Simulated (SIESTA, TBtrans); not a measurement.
# 1,2-ethanediamine between adatoms on two Au(111) faces, 3 x 3 cell: electron transport, first of a series, part 3 of 4

The experiment to be met: break-junction conductances of alkanediamines with 2 to 8 carbon atoms on gold decay with β = 0.91 ± 0.03 per methylene group (Single-molecule circuits with well-defined molecular conductance (2006), arXiv cond-mat/0603281). Aim: the trend of the conductance over a series that starts from 1,2-ethanediamine between adatoms on two Au(111) faces, 3 x 3 cell. The current runs along the third cell vector; the first and last atoms are layers of the leads.

SIESTA 5.4.2 and TBtrans 5.4.2; PBE, numerical atomic orbitals (DZP), PseudoDojo norm-conserving files converted to PSML; Green functions with half-infinite leads (the session's first sound run).

So far, transmission at the Fermi level: step 4 (T(E) at 0 V, 86 atoms, case carbon atoms 2) 0.00167. Also open channels of the lead: step 4 7.68.

## (5) Self-consistent junction, 0 V, 92 atoms, case carbon atoms 4

This step: PBE, numerical atomic orbitals (DZP), PseudoDojo norm-conserving files converted to PSML; periodic run of the junction (SIESTA 5.4.2).

System of this step: 1,4-butanediamine between adatoms on two Au(111) faces, 3 x 3 cell. The cell holds 92 atoms: 74 Au, 12 H, 2 N and 4 C. Cell: a = 8.846 Å, b = 8.846 Å, c = 29.164 Å, α = 90.0°, β = 90.0°, γ = 60.0°. Regions: left electrode layer, 27 atoms (27 Au); scattering region, 38 atoms (20 Au, 12 H, 2 N and 4 C); right electrode layer, 27 atoms (27 Au). The structure's axis is c.

Changed here: carbon atoms 4.

Input file DEV.fdf:

```
SystemLabel DEV
NumberOfAtoms 92
NumberOfSpecies 4
%block ChemicalSpeciesLabel
  1 79 Au
  2 1 H
  3 7 N
  4 6 C
%endblock ChemicalSpeciesLabel
LatticeConstant 1.0 Ang
%block LatticeVectors
  8.845906 0.000000 0.000000
  4.422953 7.660779 0.000000
  0.000000 0.000000 29.164319
%endblock LatticeVectors
AtomicCoordinatesFormat Ang
%block AtomicCoordinatesAndAtomicSpecies
  0.000000 0.000000 1.203775 1
  1.474318 2.553593 1.203775 1
  2.948635 5.107186 1.203775 1
  2.948635 0.000000 1.203775 1
  4.422953 2.553593 1.203775 1
  5.897271 5.107186 1.203775 1
  5.897271 0.000000 1.203775 1
  7.371588 2.553593 1.203775 1
  8.845906 5.107186 1.203775 1
  1.474318 0.851198 3.611326 1
  2.948635 3.404791 3.611326 1
  4.422953 5.958384 3.611326 1
  4.422953 0.851198 3.611326 1
  5.897271 3.404791 3.611326 1
  7.371588 5.958384 3.611326 1
  7.371588 0.851198 3.611326 1
  8.845906 3.404791 3.611326 1
  10.320223 5.958384 3.611326 1
  2.948635 1.702395 6.018877 1
  4.422953 4.255988 6.018877 1
  5.897271 6.809581 6.018877 1
  5.897271 1.702395 6.018877 1
  7.371588 4.255988 6.018877 1
  8.845906 6.809581 6.018877 1
  8.845906 1.702395 6.018877 1
  10.320223 4.255988 6.018877 1
  11.794541 6.809581 6.018877 1
  4.422953 2.553593 8.185672 1
  2.162735 3.039196 8.654479 2
  2.938626 4.444223 8.941816 2
[... 56 atom lines left out ...]
  5.897271 1.702395 27.960544 1
  7.371588 4.255988 27.960544 1
  8.845906 6.809581 27.960544 1
  8.845906 1.702395 27.960544 1
  10.320223 4.255988 27.960544 1
  11.794541 6.809581 27.960544 1
%endblock AtomicCoordinatesAndAtomicSpecies
XC.Functional GGA
XC.Authors PBE
PAO.BasisSize DZP
PAO.EnergyShift 0.01 Ry
PAO.SplitNorm 0.15
Mesh.Cutoff 300 Ry
ElectronicTemperature 300 K
Spin non-polarized
MaxSCFIterations 200
SCF.MustConverge true
SCF.DM.Tolerance 0.0001
SCF.H.Tolerance 0.001 eV
SCF.Mixer.Method Pulay
SCF.Mixer.Weight 0.05
SCF.Mixer.History 10
WriteMullikenPop 1
%block kgrid.MonkhorstPack
  4 0 0 0.0
  0 4 0 0.0
  0 0 2 0.0
%endblock kgrid.MonkhorstPack
%block TS.Elecs
  Left
  Right
%endblock TS.Elecs
%block TS.Elec.Left
  HS ELEC.TSHS
  chemical-potential Left
  semi-inf-direction -A3
  electrode-position 1
  bulk false
  Eta 0.0001 eV
  Out-of-core true
  tbt.Out-of-core false
%endblock TS.Elec.Left
%block TS.Elec.Right
  HS ELEC.TSHS
  chemical-potential Right
  semi-inf-direction +A3
  electrode-position end -1
  bulk false
  Eta 0.0001 eV
  Out-of-core true
  tbt.Out-of-core false
%endblock TS.Elec.Right
%block TS.ChemPots
  Left
  Right
%endblock TS.ChemPots
%block TS.ChemPot.Left
  mu V/2
  contour.eq
    begin
      C-Left
      T-Left
    end
%endblock TS.ChemPot.Left
%block TS.Contour.C-Left
  part circle
  from -130.0 eV + V/2 to -10 kT + V/2
  points 40
  method g-legendre
%endblock TS.Contour.C-Left
%block TS.Contour.T-Left
  part tail
  from prev to inf
  points 10
  method g-fermi
%endblock TS.Contour.T-Left
%block TS.ChemPot.Right
  mu -V/2
  contour.eq
    begin
      C-Right
      T-Right
    end
%endblock TS.ChemPot.Right
%block TS.Contour.C-Right
  part circle
  from -130.0 eV - V/2 to -10 kT - V/2
  points 40
  method g-legendre
%endblock TS.Contour.C-Right
%block TS.Contour.T-Right
  part tail
  from prev to inf
  points 10
  method g-fermi
%endblock TS.Contour.T-Right
TS.Elecs.Neglect.Principal true
TS.Contours.Eq.Pole 2.5 eV
%block TS.Contours.nEq
  neq
%endblock TS.Contours.nEq
%block TS.Contour.nEq.neq
  part line
  from -|V|/2 - 5 kT to |V|/2 + 5 kT
  delta 0.02 eV
  method mid-rule
%endblock TS.Contour.nEq.neq
SaveElectrostaticPotential true
DM.UseSaveDM true
SolutionMethod diagon
TS.HS.Save true
```

Atom lines that are left out differ too.

Started as:

```sh
$ OMP_NUM_THREADS=1 mpirun -n 8 siesta DEV.fdf > s1.scf0.out
```

Output:

```text
[...]
initatomlists: Number of atoms, orbitals, and projectors:     92  1544  1958
siesta: k-grid: Number of k-points = 23
Attempting to read DM from file... Failed...
InitMesh: MESH = 80 x 80 x 320 = 2048000
[...]
iscf     Eharris(eV)        E_KS(eV)     FreeEng(eV)     dDmax    Ef(eV) dHmax(eV)
[...]
scf:   23  -299728.209297  -299728.209299  -299728.261989  0.000059 -2.114979  0.001417
   scf:   24  -299728.209294  -299728.209296  -299728.261990  0.000056 -2.115016  0.001294
   scf:   25  -299728.209289  -299728.209293  -299728.261990  0.000067 -2.115081  0.001229
   scf:   26  -299728.209294  -299728.209294  -299728.261990  0.000017 -2.115090  0.000778
[...]
SCF Convergence by DM+H criterion
max |DM_out - DM_in|         :     0.0000170777
max |H_out - H_in|      (eV) :     0.0007775888
SCF cycle converged after 26 iterations
siesta:         Total = -299728.209294
siesta:         Fermi =      -2.115090
dhscf: Vacuum level (max, mean) =    1.458198    0.782537 eV
Job completed
```

Wall time 42 min (8 MPI ranks of Arm Neoverse N1, shared host); peak memory 2.4 GiB.

The largest force on an atom between the electrode layers is 3.0 eV/Å, so this geometry lies far from its minimum at this level.

## (6) T(E) at 0 V, 92 atoms, case carbon atoms 4

This step: PBE, numerical atomic orbitals (DZP), PseudoDojo norm-conserving files converted to PSML; Hamiltonian of the periodic cell between leads' self-energies (TBtrans 5.4.2).

Input file TBT.fdf:

```
TS.Voltage 0 eV
TBT.HS DEV.TSHS
%block TBT.k
  4 0 0 0.0
  0 4 0 0.0
  0 0 1 0.0
%endblock TBT.k
%block TBT.Contour.line
  from -1.02 eV to 1.02 eV
  delta 0.04 eV
  method mid-rule
%endblock TBT.Contour.line
TBT.T.Bulk true
TBT.DOS.Gf true
TBT.T.Eig 3
TBT.Elecs.Eta 0.0001 eV
%include DEV.fdf
```

Started as:

```sh
$ OMP_NUM_THREADS=1 mpirun -n 8 tbtrans TBT.fdf > s1.tbt0.out
```

Output:

```text
[set-up: chosen lines alone; mixer, timer, moment and ruler lines and repeats of a warning are left out throughout]
                           *  WELCOME TO TBtrans  *
reinit: Reading from file TBT.fdf
reinit: System Label: DEV
tbt: Number of transport k-points = 10
tbt: Electronic temperature (reference)             =  300.0000 K
tbt: No applied bias
tbt:           >> Electrodes <<
tbt: >> Left
tbt:   Chemical shift                               =    0.000000 eV
tbt:   Electronic temperature                       =  300.000000 K
[...]
tbt:   Electronic temperature                       =  300.000000 K
tbt:   Electrode self-energy imaginary Eta          =  0.1000E-03 eV
ts:              >> TBtrans contour <<
 Left principal cell is perfect!
 Right principal cell is perfect!
Region (38): [A]-device
  [ 28 -- 65 ]
  [ 1 -- 27 ]
  [ 28 -- 37 ]
  [ 66 -- 92 ]
  [ 48 -- 65 ]
Region (3): [TRI] device region
tbt: [memory] sum of electrode and sparse: 52.923 MB
tbt: Estimated file size of DEV.TBT.nc: 3.030 MB
[...]
Currents (ensure entire Fermi function window):
Left -> Right, V [V] / I [A]:  0.00000     V /  0.00000     A
Left -> Right, V [V] / P [W]:  0.00000     V /  0.00000     W
```

Run time: 25 min. Hardware: 8 MPI ranks; peak memory 1.3 GiB.

One spin. Transmission against energy, zero at the Fermi level:

```
energy (eV)  transmission
     -1.000        4.6e-5
     -0.920        4.4e-5
     -0.800        3.9e-5
     -0.720        3.8e-5
     -0.600        3.7e-5
     -0.520        4.0e-5
     -0.440        4.5e-5
     -0.320        4.2e-5
     -0.240        4.3e-5
     -0.160        4.5e-5
     -0.040        5.0e-5
      0.000        5.2e-5
      0.040        5.4e-5
      0.160        6.3e-5
      0.240        1.1e-4
      0.280        1.3e-4
      0.320        1.0e-4
      0.440        7.1e-5
      0.520        7.0e-5
      0.600        7.2e-5
      0.720        8.0e-5
      0.800        8.8e-5
      0.920        1.0e-4
      1.000        1.2e-4
```

The conductance is 5.2e-5 G0, 0.031 times that of the case carbon atoms 2. The largest eigenchannels at the Fermi level pass 2.8e-5, 1.7e-5 and 6.1e-6 (means over the transverse mesh). The thermopower is negative, since T(E) rises through the Fermi level.

## (7) The junction at zero bias, 98 atoms, case carbon atoms 6

This step: PBE, numerical atomic orbitals (DZP), PseudoDojo norm-conserving files converted to PSML; periodic run of the junction (SIESTA 5.4.2).

System of this step: 1,6-hexanediamine between adatoms on two Au(111) faces, 3 x 3 cell. The cell holds 98 atoms: 74 Au, 16 H, 2 N and 6 C. Its edges and angles: a = 8.846 Å, b = 8.846 Å, c = 32.438 Å, α = 90.0°, β = 90.0°, γ = 60.0°. Regions: left electrode layer, 27 atoms (27 Au); scattering region, 44 atoms (20 Au, 16 H, 2 N and 6 C); right electrode layer, 27 atoms (27 Au). The structure's axis is c.

Changed here: carbon atoms 6.

DEV.fdf: that of step 5 with these lines changed.

```diff
@@ -1,3 +1,3 @@
 SystemLabel DEV
-NumberOfAtoms 92
+NumberOfAtoms 98
 NumberOfSpecies 4
@@ -13,3 +13,3 @@
   4.422953 7.660779 0.000000
-  0.000000 0.000000 29.164319
+  0.000000 0.000000 32.438147
 %endblock LatticeVectors
@@ -45,11 +45,11 @@
   4.422953 2.553593 8.185672 1
-  2.162735 3.039196 8.654479 2
-  2.938626 4.444223 8.941816 2
-[... 56 atom lines left out ...]
-  5.897271 1.702395 27.960544 1
-  7.371588 4.255988 27.960544 1
-  8.845906 6.809581 27.960544 1
-  8.845906 1.702395 27.960544 1
-  10.320223 4.255988 27.960544 1
-  11.794541 6.809581 27.960544 1
+  5.874592 3.891324 9.712063 2
+  5.425362 2.990421 9.872209 3
+[... 62 atom lines left out ...]
+  5.897271 1.702395 31.234371 1
+  7.371588 4.255988 31.234371 1
+  8.845906 6.809581 31.234371 1
+  8.845906 1.702395 31.234371 1
+  10.320223 4.255988 31.234371 1
+  11.794541 6.809581 31.234371 1
 %endblock AtomicCoordinatesAndAtomicSpecies
```

Atom lines that are left out differ too.

Started as:

```sh
$ OMP_NUM_THREADS=1 mpirun -n 8 siesta DEV.fdf > s2.scf0.out
```

Output:

```text
[...]
initatomlists: Number of atoms, orbitals, and projectors:     98  1590  1994
siesta: k-grid: Number of k-points = 23
Attempting to read DM from file... Failed...
InitMesh: MESH = 80 x 80 x 360 = 2304000
[...]
iscf     Eharris(eV)        E_KS(eV)     FreeEng(eV)     dDmax    Ef(eV) dHmax(eV)
[...]
scf:   22  -300119.587882  -300119.587884  -300119.640615  0.000209 -2.061852  0.001667
   scf:   23  -300119.587882  -300119.587883  -300119.640616  0.000028 -2.061899  0.001470
   scf:   24  -300119.587877  -300119.587880  -300119.640617  0.000121 -2.062069  0.000834
   scf:   25  -300119.587878  -300119.587879  -300119.640617  0.000036 -2.062146  0.000745
[...]
SCF Convergence by DM+H criterion
max |DM_out - DM_in|         :     0.0000364509
max |H_out - H_in|      (eV) :     0.0007447174
SCF cycle converged after 25 iterations
siesta:         Total = -300119.587879
siesta:         Fermi =      -2.062146
dhscf: Vacuum level (max, mean) =    1.412926    0.313970 eV
Job completed
```

The job ended after 45 min (8 MPI ranks; peak memory 2.5 GiB).

The largest force on an atom between the electrode layers is 3.0 eV/Å, so this geometry lies well off its minimum at this level.

## (8) T(E) at 0 V, 98 atoms, case carbon atoms 6

This step: PBE, numerical atomic orbitals (DZP), PseudoDojo norm-conserving files converted to PSML; Hamiltonian of the periodic cell between leads' self-energies (TBtrans 5.4.2).

TBT.fdf is that of step 6.

Started as:

```sh
$ OMP_NUM_THREADS=1 mpirun -n 8 tbtrans TBT.fdf > s2.tbt0.out
```

Output:

```text
[set-up: chosen lines alone; mixer, timer, moment and ruler lines and repeats of a warning are left out throughout]
                           *  WELCOME TO TBtrans  *
reinit: Reading from file TBT.fdf
reinit: System Label: DEV
tbt: Number of transport k-points = 10
tbt: Electronic temperature (reference)             =  300.0000 K
tbt: No applied bias
tbt:           >> Electrodes <<
tbt: >> Left
tbt:   Chemical shift                               =    0.000000 eV
tbt:   Electronic temperature                       =  300.000000 K
[...]
tbt:   Electronic temperature                       =  300.000000 K
tbt:   Electrode self-energy imaginary Eta          =  0.1000E-03 eV
ts:              >> TBtrans contour <<
 Left principal cell is perfect!
 Right principal cell is perfect!
Region (44): [A]-device
  [ 28 -- 71 ]
  [ 1 -- 27 ]
  [ 28 -- 34 ]
  [ 72 -- 98 ]
  [ 54 -- 71 ]
Region (4): [TRI] device region
tbt: [memory] sum of electrode and sparse: 53.099 MB
tbt: Estimated file size of DEV.TBT.nc: 3.120 MB
[...]
Currents (ensure entire Fermi function window):
Left -> Right, V [V] / I [A]:  0.00000     V /  0.00000     A
Left -> Right, V [V] / P [W]:  0.00000     V /  0.00000     W
```

Run time: 25 min. Hardware: 8 MPI ranks; peak memory 1.3 GiB.

One spin. The transmission by energy, zero at the Fermi level:

```
energy (eV)  transmission
     -1.000        3.7e-5
     -0.920        3.8e-5
     -0.880        3.8e-5
     -0.800        3.8e-5
     -0.720        3.8e-5
     -0.640        3.7e-5
     -0.600        3.9e-5
     -0.520        4.6e-5
     -0.440        7.0e-5
     -0.400        7.8e-5
     -0.360        7.2e-5
     -0.320        6.1e-5
     -0.240        5.1e-5
     -0.160        5.2e-5
     -0.120        5.3e-5
     -0.040        5.5e-5
      0.000        5.7e-5
      0.040        5.8e-5
      0.120        6.3e-5
      0.160        6.6e-5
      0.240        1.2e-4
      0.280        1.6e-4
      0.320        1.1e-4
      0.360        6.9e-5
      0.440        4.8e-5
      0.520        4.5e-5
      0.600        4.5e-5
      0.640        4.6e-5
      0.720        4.8e-5
      0.800        5.0e-5
      0.880        5.2e-5
      0.920        5.4e-5
      1.000        5.7e-5
```

The conductance is 5.7e-5 G0, 0.034 times that of the case carbon atoms 2. At the Fermi level one eigenchannel carries it, with T = 5.6e-5 (means over the transverse mesh). The thermopower is negative, since T(E) rises through the Fermi level.

## (9) Self-consistent junction, 0 V, 104 atoms, case carbon atoms 8

This step: PBE, numerical atomic orbitals (DZP), PseudoDojo norm-conserving files converted to PSML; periodic run of the junction (SIESTA 5.4.2).

System of this step: 1,8-octanediamine between adatoms on two Au(111) faces, 3 x 3 cell. The cell holds 104 atoms: 74 Au, 20 H, 2 N and 8 C. Its edges and angles: a = 8.846 Å, b = 8.846 Å, c = 34.365 Å, α = 90.0°, β = 90.0°, γ = 60.0°. Regions: left electrode layer, 27 atoms (27 Au); scattering region, 50 atoms (20 Au, 20 H, 2 N and 8 C); right electrode layer, 27 atoms (27 Au). The structure's axis is c.

Changed here: carbon atoms 8.

DEV.fdf: that of step 7 with these lines changed.

```diff
@@ -1,3 +1,3 @@
 SystemLabel DEV
-NumberOfAtoms 98
+NumberOfAtoms 104
 NumberOfSpecies 4
@@ -13,3 +13,3 @@
   4.422953 7.660779 0.000000
-  0.000000 0.000000 32.438147
+  0.000000 0.000000 34.364942
 %endblock LatticeVectors
@@ -45,11 +45,11 @@
   4.422953 2.553593 8.185672 1
-  5.874592 3.891324 9.712063 2
-  5.425362 2.990421 9.872209 3
-[... 62 atom lines left out ...]
-  5.897271 1.702395 31.234371 1
-  7.371588 4.255988 31.234371 1
-  8.845906 6.809581 31.234371 1
-  8.845906 1.702395 31.234371 1
-  10.320223 4.255988 31.234371 1
-  11.794541 6.809581 31.234371 1
+  2.455023 1.403170 8.750409 2
+  2.884835 2.073008 9.387012 3
+[... 68 atom lines left out ...]
+  5.897271 1.702395 33.161167 1
+  7.371588 4.255988 33.161167 1
+  8.845906 6.809581 33.161167 1
+  8.845906 1.702395 33.161167 1
+  10.320223 4.255988 33.161167 1
+  11.794541 6.809581 33.161167 1
 %endblock AtomicCoordinatesAndAtomicSpecies
```

Atom lines that are left out differ too.

Started as:

```sh
$ OMP_NUM_THREADS=1 mpirun -n 8 siesta DEV.fdf > s3.scf0.out
```

Output:

```text
[...]
initatomlists: Number of atoms, orbitals, and projectors:    104  1636  2030
siesta: k-grid: Number of k-points = 23
Attempting to read DM from file... Failed...
InitMesh: MESH = 80 x 80 x 360 = 2304000
[...]
iscf     Eharris(eV)        E_KS(eV)     FreeEng(eV)     dDmax    Ef(eV) dHmax(eV)
[...]
scf:   21  -300511.179773  -300511.179758  -300511.230126  0.000185 -2.149207  0.002399
   scf:   22  -300511.179761  -300511.179760  -300511.230134  0.000084 -2.149503  0.001706
   scf:   23  -300511.179757  -300511.179758  -300511.230138  0.000050 -2.149690  0.001473
   scf:   24  -300511.179756  -300511.179757  -300511.230140  0.000094 -2.149798  0.000846
[...]
SCF Convergence by DM+H criterion
max |DM_out - DM_in|         :     0.0000937509
max |H_out - H_in|      (eV) :     0.0008457400
SCF cycle converged after 24 iterations
siesta:         Total = -300511.179757
siesta:         Fermi =      -2.149798
dhscf: Vacuum level (max, mean) =    1.361037    0.335285 eV
Job completed
```

Run time: 46 min. Hardware: 8 MPI ranks; peak memory 2.5 GiB.

The largest force on an atom between the electrode layers is 2.8 eV/Å, so this geometry lies well off its minimum at this level.

## (10) Transmission at zero bias, 104 atoms, case carbon atoms 8

This step: PBE, numerical atomic orbitals (DZP), PseudoDojo norm-conserving files converted to PSML; Hamiltonian of the periodic cell between leads' self-energies (TBtrans 5.4.2).

TBT.fdf is that of step 8.

Started as:

```sh
$ OMP_NUM_THREADS=1 mpirun -n 8 tbtrans TBT.fdf > s3.tbt0.out
```

Output:

```text
[set-up: chosen lines alone; mixer, timer, moment and ruler lines and repeats of a warning are left out throughout]
                           *  WELCOME TO TBtrans  *
reinit: Reading from file TBT.fdf
reinit: System Label: DEV
tbt: Number of transport k-points = 10
tbt: Electronic temperature (reference)             =  300.0000 K
tbt: No applied bias
tbt:           >> Electrodes <<
tbt: >> Left
tbt:   Chemical shift                               =    0.000000 eV
tbt:   Electronic temperature                       =  300.000000 K
[...]
tbt:   Electronic temperature                       =  300.000000 K
tbt:   Electrode self-energy imaginary Eta          =  0.1000E-03 eV
ts:              >> TBtrans contour <<
 Left principal cell is perfect!
 Right principal cell is perfect!
Region (50): [A]-device
  [ 28 -- 77 ]
  [ 1 -- 27 ]
  [ 28 -- 37 ]
  [ 78 -- 104 ]
  [ 60 -- 77 ]
Region (4): [TRI] device region
tbt: [memory] sum of electrode and sparse: 53.504 MB
tbt: Estimated file size of DEV.TBT.nc: 3.210 MB
[...]
Currents (ensure entire Fermi function window):
Left -> Right, V [V] / I [A]:  0.00000     V /  0.00000     A
Left -> Right, V [V] / P [W]:  0.00000     V /  0.00000     W
```

Elapsed: 26 min, on 8 MPI ranks; peak memory 1.3 GiB.

One spin. Transmission against energy, zero at the Fermi level:

```
energy (eV)  transmission
     -1.000        1.7e-7
     -0.920        1.6e-7
     -0.880        1.6e-7
     -0.800        1.5e-7
     -0.720        1.6e-7
     -0.640        1.7e-7
     -0.600        1.8e-7
     -0.520        2.3e-7
     -0.440        5.1e-7
     -0.400        6.9e-7
     -0.360        6.0e-7
     -0.320        4.7e-7
     -0.240        4.2e-7
     -0.160        4.5e-7
     -0.120        4.8e-7
     -0.040        5.6e-7
      0.000        6.0e-7
      0.040        6.5e-7
      0.120        7.7e-7
      0.160        8.6e-7
      0.240        2.2e-6
      0.280        3.6e-6
      0.320        2.2e-6
      0.360        1.5e-6
      0.440        1.0e-6
      0.520        9.8e-7
      0.600        1.0e-6
      0.640        1.0e-6
      0.720        1.1e-6
      0.800        1.3e-6
      0.880        1.4e-6
      0.920        1.5e-6
      1.000        1.7e-6
```

The conductance is 6.0e-7 G0, 3.6e-4 times that of the case carbon atoms 2. The largest eigenchannels at the Fermi level pass 5.7e-7, 1.9e-8 and 6.4e-9 (means over the transverse mesh). The thermopower is negative, since T(E) rises through the Fermi level.

(Part 3 of 4 ends here.)

[Logs are printed without paths, hosts, clocks, repeated set-up lines and the standing remarks that a program may print on its own settings, such as how far it seeks lower states.]

[Hosts, paths, dates, database ids (printed as entryN), source tags and the programs' standing remarks are cut or masked in the printed files.]

[The hand estimate by Mott's formula is printed only where it lies within 25 % of the full integral.]
